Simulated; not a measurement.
# CdPS3 (C2/m): G0W0 under other settings

Aim: change settings of a G0W0 run on CdPS3 (C2/m) and see what moves.

Calculated with an electronic-structure code; G0W0 on LDA, plane waves, PAW; PAW set soft_1.

## 1. Starting point

It takes space group C2/m (No. 12, monoclinic). The conventional cell has a = 6.112 Å, b = 10.588 Å, c = 6.714 Å, α = 90.00°, β = 107.34°, γ = 90.00°. Nearest to Cd lie 6 S at 2.67 to 2.68 Å. P has 3 S at 2.03 Å and 1 P at 2.23 Å nearest. S has 1 P at 2.03 Å and 2 Cd at 2.67 to 2.68 Å nearest. Nearest to S lie 1 P at 2.03 Å and 2 Cd at 2.67 Å. Farther neighbours and most contacts between anions are not listed.

The structure was relaxed with LDA. The runs that relaxed it are not among those shown.

## 2. The base run: 2×2×2 mesh, 402 empty bands, screening to 90 eV, PAW set soft_1 files

G0W0 replaces the xc potential by the self-energy, built once from these orbitals. Only a window of levels is corrected, while the sums run over the empty bands that the input names. This step takes PAW set soft_1 files.

Contents of input.yaml:

```yaml
crystal:
  lattice:
    - [3.0560551965, -5.2941096503, -0.0068003025]
    - [3.0560551965, 5.2941096503, -0.0068003025]
    - [-1.9866538658, 0.0, 6.4138179339]
  atoms:
    - { symbol: Cd, position: [0.3322660722, 0.6677339278, 0.0] }
    - { symbol: Cd, position: [0.6677339278, 0.3322660722, 0.0] }
    - { symbol: P, position: [0.0566823479, 0.0566823479, 0.1739263278] }
    - { symbol: P, position: [0.9433176521, 0.9433176521, 0.8260736722] }
    - { symbol: S, position: [0.4036490254, 0.085201799, 0.2628025565] }
    - { symbol: S, position: [0.914798201, 0.5963509746, 0.7371974435] }
    - { symbol: S, position: [0.234917457, 0.234917457, 0.7408559568] }
    - { symbol: S, position: [0.765082543, 0.765082543, 0.2591440432] }
    - { symbol: S, position: [0.5963509746, 0.914798201, 0.7371974435] }
    - { symbol: S, position: [0.085201799, 0.4036490254, 0.2628025565] }
kpoints:
  mp_grid: { grid: [2, 2, 2] }
hamiltonian:
  xc: lda
  pseudopotentials: { kind: paw, paw: { folder: soft_1 }, xc_functional: pbe }
scf:
  occupations: { method: fixed }
gw:
  n_empty_bands: 402
  ecut_chi: 90
  qp_bands: [v3, c3]
  qp_kpoints: band_edges
  screening: { model: contour_deformation }
```

The run is started by

```sh
$ dft run input.yaml --threads 24 --pin off --max-ram 82944MiB --backend cuda --events-out ev --progress --plain --runs-dir out --devices 1 --max-vram 78GiB
```

Numbers of over 12 decimals in the logs are rounded to 6 here.

Output:

```text
GPUs: using 1 of 1 available (devices: 1).
Engine: dft, aarch64-unknown-linux-gnu
Pseudopotentials: kind: paw
Pseudopotential: Cd, paw, valence charge 20, recommended cutoff 420 eV (normal), soft_1/Cd.paw
Pseudopotential: P, paw, valence charge 5, recommended cutoff 420 eV (normal), soft_1/P.paw
Pseudopotential: S, paw, valence charge 6, recommended cutoff 420 eV (normal), soft_1/S.paw
Functional definition: SPW92
  exchange = slater_x
  correlation = pw_c
[...]
Crystal: 10 atoms, lattice volume = 207.396 Å³
Basis set: ecut = 420 eV, 4025 PW (Γ)
Bands: 53, of which v1, the nominal top of the filled ones, is band 43 counted from 1 (42 counted from 0)
Symmetry: 4 space group operations
Space group: C2/m (ITA 12), of the structure as read, at distance tolerance 5.9e-5 Å
k-points: 6 of 8
Non-local potential: Cd, projectors of the file, l = 0: 3, l = 1: 2, l = 2: 2, l = 3: 1
Non-local potential: P, projectors of the file, l = 0: 2, l = 1: 2, l = 2: 1
Non-local potential: S, projectors of the file, l = 0: 2, l = 1: 2, l = 2: 1
PAW form: soft (Blöchl's): semilocal exchange-correlation on the pseudo side does not see the compensation charge
PAW frozen core: Cd, regenerated for the run's functional, and the local potential with it (the file was generated under x = pbe(κ = 0.804, μ = 0.219515), c = pbe(β = 0.066725))
PAW frozen core: P, regenerated for the run's functional, and the local potential with it (the file was generated under x = pbe(κ = 0.804, μ = 0.219515), c = pbe(β = 0.066725))
PAW frozen core: S, regenerated for the run's functional, and the local potential with it (the file was generated under x = pbe(κ = 0.804, μ = 0.219515), c = pbe(β = 0.066725))
PAW one-centre angular grid: Cd, 590 points (default); XC on 64 Gauss nodes
PAW one-centre angular grid: P, 110 points (default); XC on 64 Gauss nodes
PAW one-centre angular grid: S, 110 points (default); XC on 64 Gauss nodes
Initial density: superposition of atomic densities (chi_scale 0.1, normalization cell, long waves kept (reshape's long-wave potential 0.20 eV rms))
Initial wavefunctions: pseudopotential atomic-orbital guess
[...]
Functional: x = slater, c = lda
SCF iter   1: F=—  HF=-22911.200153 eV  |F-HF|=—  |Δ(HF+E_count)|=         —  Δρ=4.83e-2  dr2=7.35e0  ethr=3.10e-3  ⟨swp⟩=6.3  Hψ=1429  notcnv=0  defer=41
preconditioner: auto → Resta (q_TF=auto, 2.356 Å⁻¹)  ε∞=4.8  [insulator: Δε(μ)=1.701 eV  Ē_g=11.138 eV  n_scr=42 (ndim 8)  ℏωp=21.6 eV  f_vac=0.014  ε∞_Penn≈4.8]
SCF iter   2: F=—  HF=-22909.263320 eV  |F-HF|=—  |Δ(HF+E_count)|=    1.94e0  Δρ=2.06e-2  dr2=1.06e0  ethr=3.10e-3  ⟨swp⟩=3.0  Hψ=809  notcnv=0  defer=44
[...]
NSCF: frozen V_eff on 6 k-points
G₀W₀ screening: q 1/6
[... further progress lines ...]
[...]
NSCF: frozen V_eff on 1 k-points
[...]
NSCF: frozen V_eff on 1 k-points
[...]
NSCF: frozen V_eff on 1 k-points
SCF converged after 9 iterations
Free energy (F): -22908.940130 eV
Harris-Foulkes:  -22908.940130 eV  (|F-HF|=4.44e-8)
Internal energy: -22908.940130 eV  (E = F + TS)
E sigma→0 (E₀):  -22908.940130 eV
Fermi energy:    6.676859 eV
--- Per-component energies (eV) ---
  E_band       = -1031.327332
  E_kinetic    = 1664.511500
  E_local      = -10375.655289  (includes V_loc(G=0)·N_el)
  E_nonlocal   = 536.056325
  E_hartree    = 4677.619412
  E_xc         = -986.981194
  E_vxc        = -1015.136466  (∫ρ·V_xc dr)
  E_paw        = -12446.844017  (= ΣΔE_a)
  E_vpaw       = -1196.327818  (= ΣTr[D̂ρ^β])
  E_aug_tail   = 0.000545  (compensation charges beyond the density's cutoff)
  E_ewald      = -5980.334439
  E_core_change = 2.687028  (= ΣΔE_core)
  E_smearing   = -0.000000  (= −TS)
  E_closure    = -0.000000  (closes the sum)
  Σ components = -22908.940130   (vs F -22908.940130, Δ=0.00e0)
--- Band table (eV; the first three rows and the last of 6) ---
  k-point 0: bands = [... 39 lower, 5.5024, 5.6150, 6.1327, 6.1926, 8.4402, 9.7686, 9.9483, 10.1801, ... 6 higher]
  k-point 1: bands = [... 39 lower, 5.4383, 5.5365, 6.2592, 6.2621, 9.0725, 9.4500, 10.0924, 10.2945, ... 6 higher]
  k-point 2: bands = [... 39 lower, 5.5380, 5.6626, 5.9385, 6.4284, 9.4357, 9.5604, 9.9260, 10.0037, ... 6 higher]
  k-point 5: bands = [... 39 lower, 5.2059, 5.7887, 6.1095, 6.3146, 9.5443, 9.6699, 10.0301, 10.1467, ... 6 higher]
--- G₀W₀: contour deformation, 7 samples at zero and on the imaginary axis and 1 off it, 8 q-points, 402 empty bands' worth ---
  eigenvalues of the whole cell's RPA ε∞ on this k-mesh (on a slab, of 1 + 4πα/V) = 5.3946, 8.6003, 8.6366; static W/v taken at q = 0 is 0.130003
  gw.qp_kpoints: band_edges: 6 of 6 stored k-points solved, in 1 pass; an edge of the gap read off the rows below is read off those points alone
    ik  band        ε_KS         Σx   Σc(E_QP)       V_xc       Z   E_QP_lin       E_QP  E_QP is
     0    41      5.6150   -18.6324     2.5042   -15.7137  0.7464     5.1975     5.2005  root
     0    42      6.1327   -19.4992     2.3857   -16.7312  0.7525     5.7482     5.7505  root
     0    43      6.1926   -19.5984     2.3686   -16.8534  0.7527     5.8140     5.8162  root
     0    44      8.4402    -9.9410    -4.2591   -15.0045  0.7826     9.2530     9.2446  root
     0    45      9.7686    -9.6614    -4.5683   -15.1086  0.7654    10.6611    10.6474  root
     0    46      9.9483    -8.1667    -4.3896   -13.3043  0.7726    10.7054    10.6964  root
     1    41      5.5365   -18.7344     2.5770   -15.7258  0.7450     5.1015     5.1050  root
     1    42      6.2592   -19.5713     2.3239   -16.8811  0.7540     5.8909     5.8929  root
[...]
5    43      6.3146   -19.4705     2.5000   -16.5443  0.7508     5.8854     5.8884  root
     5    44      9.5443    -9.4082    -4.3800   -14.6307  0.7815    10.3972    10.3868  root
     5    45      9.6699    -9.6979    -4.3287   -14.8552  0.7653    10.5099    10.4984  root
     5    46     10.0301    -9.7907    -4.4099   -15.0251  0.7610    10.8668    10.8546  root
```

Elapsed: 3.4 s, on 1 × NVIDIA GB200 (shared by 2 runs) with 24 threads of Arm Neoverse V2, shared host; peak memory 1.5 GiB.

Numbers from this step:

```yaml
bands_summed: 445
rpa_eps_infinity_on_this_mesh_eigenvalues: 5.395, 8.600, 8.637
plane_waves_in_the_screening_matrix: 409
q_points_in_the_mesh: 8
g0w0_gap_on_the_mesh: 2.957 eV
k_of_the_valence_top: -0.5, -0.5, 0
k_of_the_conduction_bottom: 0, 0, 0
starting_gap_on_the_mesh: 1.763 eV
z_at_the_valence_top: 0.7536
z_at_the_conduction_bottom: 0.7826
least_direct_g0w0_gap_on_the_computed_points: 3.428 eV
```

The gap on the mesh goes from 1.76 eV to 2.96 eV, a correction of +1.19 eV. Between the two edge states, bare exchange in place of the xc potential would open the gap by 7.83 eV, and correlation takes back 6.64 eV.

## 3. Variant: accuracy level

Changes to input.yaml since step 2:

```diff
@@ -24,4 +24,4 @@
 gw:
-  n_empty_bands: 402
-  ecut_chi: 90
+  n_empty_bands: 470
+  ecut_chi: 100
   qp_bands: [v3, c3]
@@ -29 +29,2 @@
   screening: { model: contour_deformation }
+accuracy: low
```

Output:

```text
settings of this run that can trade accuracy for cost: accuracy: low. Do not mix this run's numbers with those of runs without the same settings; the input reference describes each key
GPUs: using 1 of 1 available (devices: 1).
[...]
Crystal: 10 atoms, lattice volume = 207.396 Å³
Basis set: ecut = 420 eV, 4025 PW (Γ)
Bands: 53, of which v1, the nominal top of the filled ones, is band 43 counted from 1 (42 counted from 0)
[... 1 set-up line as in the run before ...]
[...]
k-points: 6 of 8
[...]
SCF iter   1: F=—  HF=-22911.200153 eV  |F-HF|=—  |Δ(HF+E_count)|=         —  Δρ=4.83e-2  dr2=7.35e0  ethr=3.10e-3  ⟨swp⟩=6.3  Hψ=1429  notcnv=0  defer=41
[...]
SCF iter   9: F=-22908.940130 eV  HF=-22908.940130 eV  |F-HF|=4.44e-8  |Δ(HF+E_count)|=   1.91e-7  Δρ=4.36e-6  dr2=7.16e-8  ethr=1.16e-10  ⟨swp⟩=15.3  Hψ=1681  notcnv=0
SCF 1 converged in 9 iterations: F = -22908.940130 eV  dr2 = 7.16e-8
[...]
NSCF: frozen V_eff on 6 k-points
[...]
G₀W₀ screening: q 1/6
[... further progress lines ...]
[...]
SCF converged after 9 iterations
Free energy (F): -22908.940130 eV
[...]
Internal energy: -22908.940130 eV  (E = F + TS)
E sigma→0 (E₀):  -22908.940130 eV
Fermi energy:    6.676859 eV
[...]
--- Band table (eV; the first three rows and the last of 6) ---
  k-point 0: bands = [... 39 lower, 5.5024, 5.6150, 6.1327, 6.1926, 8.4402, 9.7686, 9.9483, 10.1801, ... 6 higher]
  k-point 1: bands = [... 39 lower, 5.4383, 5.5365, 6.2592, 6.2621, 9.0725, 9.4500, 10.0924, 10.2945, ... 6 higher]
  k-point 2: bands = [... 39 lower, 5.5380, 5.6626, 5.9385, 6.4284, 9.4357, 9.5604, 9.9260, 10.0037, ... 6 higher]
  k-point 5: bands = [... 39 lower, 5.2059, 5.7887, 6.1095, 6.3146, 9.5443, 9.6699, 10.0301, 10.1467, ... 6 higher]
[...]
0    41      5.6150   -18.6324     2.4525   -15.7137  0.7456     5.1449     5.1489  root
     0    42      6.1327   -19.4992     2.3335   -16.7312  0.7518     5.6952     5.6983  root
     0    43      6.1926   -19.5984     2.3154   -16.8534  0.7520     5.7601     5.7631  root
     0    44      8.4402    -9.9410    -4.3062   -15.0045  0.7820     9.2050     9.1975  root
     0    45      9.7686    -9.6614    -4.6158   -15.1086  0.7647    10.6120    10.5998  root
     0    46      9.9483    -8.1667    -4.4305   -13.3043  0.7721    10.6636    10.6555  root
     1    41      5.5365   -18.7344     2.5271   -15.7258  0.7442     5.0506     5.0550  root
     1    42      6.2592   -19.5713     2.2706   -16.8811  0.7533     5.8368     5.8396  root
[...]
5    43      6.3146   -19.4705     2.4485   -16.5443  0.7501     5.8331     5.8369  root
     5    44      9.5443    -9.4082    -4.4255   -14.6307  0.7810    10.3506    10.3413  root
     5    45      9.6699    -9.6979    -4.3752   -14.8552  0.7646    10.4621    10.4518  root
     5    46     10.0301    -9.7907    -4.4562   -15.0251  0.7605    10.8192    10.8083  root
```

Wall time 3.9 s (1 × NVIDIA GB200 (shared by 2 runs) with 24 threads); peak memory 1.6 GiB.

The G0W0 gap on the mesh is 2.964 eV.

Against the base:

```csv
setting,base,variant
empty bands,402,470
screening cutoff (eV),90,100
accuracy,-,low
```

```
                                    quantity  variant   base
                    starting gap on the mesh    1.763  1.763
                        G0W0 gap on the mesh    2.964  2.957
least direct G0W0 gap on the computed points    3.434  3.428
                        Z at the valence top    0.753  0.754
                  Z at the conduction bottom    0.782  0.783
```

## 4. Variant: norm-conserving files, smooth pair densities

This step: G0W0 on LDA, plane waves, norm-conserving pseudopotentials.

Changes to input.yaml since step 3:

```diff
@@ -20,3 +20,3 @@
   xc: lda
-  pseudopotentials: { kind: paw, paw: { folder: soft_1 }, xc_functional: pbe }
+  pseudopotentials: { kind: nc }
 scf:
@@ -24,4 +24,4 @@
 gw:
-  n_empty_bands: 470
-  ecut_chi: 100
+  n_empty_bands: 336
+  ecut_chi: 80
   qp_bands: [v3, c3]
@@ -29,2 +29,2 @@
   screening: { model: contour_deformation }
-accuracy: low
+  pair_densities: pseudo
```

Output:

```text
GPUs: using 1 of 1 available (devices: 1).
[...]
Crystal: 10 atoms, lattice volume = 207.396 Å³
Basis set: ecut = 1387.780699 eV, 24371 PW (Γ)
Bands: 53, of which v1, the nominal top of the filled ones, is band 43 counted from 1 (42 counted from 0)
[... 1 set-up line as in the run before ...]
[...]
k-points: 6 of 8
[...]
SCF iter   1: F=—  HF=-11729.983584 eV  |F-HF|=—  |Δ(HF+E_count)|=         —  Δρ=5.65e-2  dr2=8.36e0  ethr=3.10e-3  ⟨swp⟩=6.0  Hψ=1312  notcnv=0  defer=37
[...]
SCF iter   9: F=-11727.465834 eV  HF=-11727.465834 eV  |F-HF|=3.60e-10  |Δ(HF+E_count)|=   3.38e-8  Δρ=1.54e-6  dr2=5.51e-9  ethr=1.16e-10  ⟨swp⟩=15.0  Hψ=1775  notcnv=0
SCF 1 converged in 9 iterations: F = -11727.465834 eV  dr2 = 5.51e-9
[...]
G₀W₀ screening: q 1/6
[... further progress lines ...]
[...]
SCF converged after 9 iterations
Free energy (F): -11727.465834 eV
[...]
Internal energy: -11727.465834 eV  (E = F + TS)
E sigma→0 (E₀):  -11727.465834 eV
Fermi energy:    6.725351 eV
[...]
--- Band table (eV; the first three rows and the last of 6) ---
  k-point 0: bands = [... 39 lower, 5.5461, 5.6599, 6.1788, 6.2388, 8.4881, 9.8174, 9.9972, 10.2279, ... 6 higher]
  k-point 1: bands = [... 39 lower, 5.4822, 5.5822, 6.3052, 6.3080, 9.1213, 9.4985, 10.1415, 10.3431, ... 6 higher]
  k-point 2: bands = [... 39 lower, 5.5847, 5.7109, 5.9836, 6.4767, 9.4818, 9.6041, 9.9730, 10.0486, ... 6 higher]
  k-point 5: bands = [... 39 lower, 5.2533, 5.8368, 6.1533, 6.3630, 9.5907, 9.7140, 10.0755, 10.1956, ... 6 higher]
[...]
0    41      5.6599   -16.6619     2.6483   -13.3430  0.7460     4.9808     4.9892  root
     0    42      6.1788   -17.2666     2.5353   -14.0717  0.7524     5.5119     5.5192  root
     0    43      6.2388   -17.3374     2.5186   -14.1607  0.7526     5.5736     5.5807  root
     0    44      8.4881    -7.7417    -4.1680   -12.5617  0.7824     9.1454     9.1401  root
     0    45      9.8174    -7.1445    -4.4580   -12.1989  0.7649    10.4197    10.4138  root
     0    46      9.9972    -6.7017    -4.2822   -11.5193  0.7723    10.5372    10.5327  root
     1    41      5.5822   -16.7728     2.7174   -13.3759  0.7447     4.8938     4.9028  root
     1    42      6.3052   -17.3012     2.4745   -14.1769  0.7539     5.6487     5.6555  root
[...]
5    43      6.3630   -17.2175     2.6427   -13.8758  0.7507     5.6557     5.6640  root
     5    44      9.5907    -7.8804    -4.2712   -12.8764  0.7814    10.3229    10.3154  root
     5    45      9.7140    -7.3539    -4.2135   -12.1095  0.7649    10.2607    10.2561  root
     5    46     10.0755    -7.5956    -4.2831   -12.4129  0.7606    10.6146    10.6098  root
```

Wall time 5.7 s (1 × NVIDIA GB200 (shared by 2 runs) with 24 threads); peak memory 2.7 GiB.

The G0W0 gap on the mesh is 3.099 eV.

Against the base:

| setting | base | variant |
| --- | --- | --- |
| files | PAW set soft_1 | norm-conserving |
| empty bands | 402 | 336 |
| screening cutoff (eV) | 90 | 80 |
| pair densities | - | pseudo |

| quantity | variant | base |
| --- | --- | --- |
| starting gap on the mesh | 1.763 | 1.763 |
| G0W0 gap on the mesh | 3.099 | 2.957 |
| least direct G0W0 gap on the computed points | 3.559 | 3.428 |
| Z at the valence top | 0.753 | 0.754 |
| Z at the conduction bottom | 0.782 | 0.783 |

## 5. Outcome

| Quantity | Value |
| --- | --- |
| base | 2.96 eV, 3.4 s |
| accuracy level | 2.96 eV, 3.9 s |
| norm-conserving files, smooth pair densities | 3.10 eV, 5.7 s |

What this shows: Accuracy level: the gap moves by +0.01 eV. The variant differs from the base in empty bands, screening cutoff and accuracy together, so the change can't be laid to one of them. Norm-conserving files, smooth pair densities: the gap moves by +0.14 eV (the plane-wave cutoff goes from 420 to 1387.78 eV). The variant differs from the base in files, empty bands, screening cutoff and pair densities together, so the change can't be laid to one of them. All runs here use a coarse mesh and modest cutoffs; they test settings and are not final values. The 2×2×2 mesh is coarse for this cell (its supercell is 12 Å along the shortest edge). The RPA ε∞ on it, from the LDA start, is 5.39, 8.60 and 8.64; such meshes misread the long-range screening, most where the gap is narrow. The many-body steps are scalar-relativistic: spin-orbit coupling is not in them.

[Paths, hosts, dates, memory and timing lines, banners, echoed tables and standing remarks are left out of the program output.]

[Logs are printed without paths, hosts, clocks, repeated set-up lines and the standing remarks that a program may print on its own settings, such as how far it seeks lower states.]

[Runs of the session that timed out or met a known fault of the program may be left out.]

[Cells called generated may have been cut or substituted from an entry of the Crystallography Open Database or the Materials Project.]

[Hosts, paths, dates, database ids (printed as entryN), source tags and the programs' standing remarks are cut or masked in the printed files.]
